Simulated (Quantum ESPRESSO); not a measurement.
Consider TiZnO3 (R-3).

```xyz
10
Lattice="2.5646 1.4807 4.6946 -2.5646 1.4807 4.6946 0.0000 -2.9613 4.6946" Properties=species:S:1:pos:R:3 pbc="T T T"
Zn    0.0000    0.0000    5.0797
Zn    0.0000    0.0000    9.0042
Ti    0.0000    0.0000    2.0506
Ti    0.0000    0.0000   12.0332
O     0.8712    1.6469    5.9327
O     0.9906   -1.5779    5.9327
O    -1.8618   -0.0690    5.9327
O    -0.9906    1.5779    8.1511
O    -0.8712   -1.6469    8.1511
O     1.8618    0.0690    8.1511
```

Absorber: atom 5, with 1 Ti at 1.89 Å, 1 Zn at 2.05 Å, 1 Ti at 2.11 Å and 1 Zn at 2.26 Å (4-fold, site symmetry 1). Method: Quantum ESPRESSO XSpectra, LDA, full core hole (charged cell), 10-atom cell with 5.1 Å between holes, 6×6×6 k points, dipole transitions, Lorentzian half width 0.3 eV up to 4 eV, rising linearly to 2.5 eV at 25 eV (counted from xe0, 1.4 eV below the zero used here).

Where do the maxima of the O K edge fall?

Main maxima up to 24 eV above the zero (height): 0.4 eV (1.50), 2.8 eV (1.99), 4.4 eV (1.44) and 9.6 eV (1.20). A K edge sees empty p states; the first features are O p mixed into the empty d states of the Ti neighbours, and the broad ones above probably into the cations' higher empty bands. The total-energy difference plus the lowest empty eigenvalue puts the zero at 534.20 eV. One term is added: -8.83 eV, since the hole is spin-paired here and a spin-polarised one costs that much less in the free atom (computed apart). The photon energy is then 525.37 eV. The functional and the charged cell's background leave an error in such absolute values: in the free atom LDA prices this hole 4.1 eV below PBE (computed apart), and PBE is itself good to a few eV.

The O K spectrum (energy from the lowest empty level; intensity scaled to a mean of 1 over the first 20 eV; the points at xe0, where the cut of filled states can leave a spike, are interpolated; polarised curves are means over the symmetry-equivalent atoms):

| E (eV) | isotropic | ε ⊥ c | ε ∥ c |
| --- | --- | --- | --- |
| -2.0 | 0.06 | 0.06 | 0.07 |
| -1.4 | 0.10 | 0.09 | 0.12 |
| -0.8 | 0.18 | 0.15 | 0.24 |
| -0.2 | 0.59 | 0.44 | 0.89 |
| 0.4 | 1.49 | 1.33 | 1.81 |
| 1.0 | 1.09 | 1.14 | 0.99 |
| 1.6 | 0.57 | 0.60 | 0.51 |
| 2.2 | 1.13 | 1.24 | 0.90 |
| 2.8 | 1.99 | 2.11 | 1.74 |
| 3.4 | 1.42 | 1.45 | 1.36 |
| 4.0 | 1.32 | 1.42 | 1.12 |
| 4.6 | 1.34 | 1.41 | 1.19 |
| 5.2 | 0.80 | 0.81 | 0.78 |
| 5.8 | 0.76 | 0.72 | 0.84 |
| 6.4 | 0.96 | 0.90 | 1.08 |
| 7.0 | 1.08 | 1.07 | 1.10 |
| 7.6 | 1.15 | 1.20 | 1.04 |
| 8.2 | 1.16 | 1.26 | 0.98 |
| 8.8 | 1.16 | 1.26 | 0.97 |
| 9.4 | 1.20 | 1.27 | 1.05 |
| 10.0 | 1.18 | 1.20 | 1.16 |
| 10.6 | 1.15 | 1.08 | 1.29 |
| 11.2 | 1.17 | 1.03 | 1.43 |
| 11.8 | 1.17 | 1.04 | 1.42 |
| 12.4 | 1.12 | 1.04 | 1.27 |
| 13.0 | 1.04 | 1.02 | 1.08 |
| 13.6 | 0.95 | 0.96 | 0.91 |
| 14.2 | 0.85 | 0.89 | 0.77 |
| 14.8 | 0.77 | 0.81 | 0.67 |
| 15.4 | 0.71 | 0.75 | 0.61 |
| 16.0 | 0.67 | 0.72 | 0.58 |
| 16.6 | 0.65 | 0.70 | 0.56 |
| 17.2 | 0.64 | 0.68 | 0.55 |
| 17.8 | 0.64 | 0.68 | 0.55 |
| 18.4 | 0.63 | 0.67 | 0.56 |
| 19.0 | 0.62 | 0.65 | 0.57 |
| 19.6 | 0.61 | 0.62 | 0.59 |
| 20.2 | 0.61 | 0.61 | 0.61 |
| 20.8 | 0.61 | 0.60 | 0.64 |
| 21.4 | 0.62 | 0.60 | 0.66 |
| 22.0 | 0.63 | 0.61 | 0.68 |
| 22.6 | 0.65 | 0.62 | 0.70 |
| 23.2 | 0.66 | 0.63 | 0.72 |
| 23.8 | 0.68 | 0.65 | 0.73 |
| 24.4 | 0.69 | 0.67 | 0.75 |
| 25.0 | 0.71 | 0.69 | 0.76 |
| 25.6 | 0.73 | 0.71 | 0.76 |
| 26.2 | 0.74 | 0.73 | 0.75 |
| 26.8 | 0.74 | 0.74 | 0.75 |
| 27.4 | 0.75 | 0.75 | 0.73 |
| 28.0 | 0.75 | 0.76 | 0.73 |
| 28.6 | 0.75 | 0.76 | 0.72 |
| 29.2 | 0.75 | 0.76 | 0.72 |
| 29.8 | 0.75 | 0.77 | 0.73 |
| 30.4 | 0.76 | 0.77 | 0.74 |
| 31.0 | 0.77 | 0.77 | 0.76 |
| 31.6 | 0.78 | 0.78 | 0.78 |

The holes are only 5.1 Å apart, so the shape is probably not converged with cell size; no larger cell was run here. Lifetime broadening is put in by hand, and intensities beyond about 20 eV depend on it and on the partial waves; weight that the partial waves miss at high energy is lost. The structure is a computed Materials Project entry and may be a hypothetical form.

Run times and hardware (LDA, TiZnO3, 10 atoms, cutoff 52 Ry), on shared hosts:

| program | run | k-mesh | core hole | hardware | wall time |
| --- | --- | --- | --- | --- | --- |
| Quantum ESPRESSO's pw.x | SCF | 6×6×6 | – | 4 MPI ranks of Intel Xeon 6975P-C (Granite Rapids) | 2.3 min |
| Quantum ESPRESSO's pw.x | SCF | 5×5×5 | FCH | 4 MPI ranks of Intel Xeon 6975P-C (Granite Rapids) | 99 s |
| Quantum ESPRESSO's xspectra.x | a stored spectrum broadened anew | 6×6×6 | FCH | 1 thread of Intel Xeon 6975P-C (Granite Rapids) | 8 s |

Each time is that of one step. Some steps read the files of earlier runs, which need not all be listed here.

[Banner, clock and machine lines of the logs are left out without a mark of their own.]

[Logs are printed without paths, hosts, clocks, repeated set-up lines and the standing remarks that a program may print on its own settings, such as how far it seeks lower states.]

[Hosts, paths, dates, database ids (printed as entryN), source tags and the programs' standing remarks are cut or masked in the printed files.]

[Lists of maxima count a maximum above −3 eV only where it reaches 4 % of the highest in the window and stands out from its surroundings by 2 % of it (1.5 % where it reaches 55 %); shoulders and weaker maxima are passed over, and of the rest the first, up to two pre-edge ones and the few strongest are named.]

[This study's Quantum ESPRESSO runs used version 7.5.]
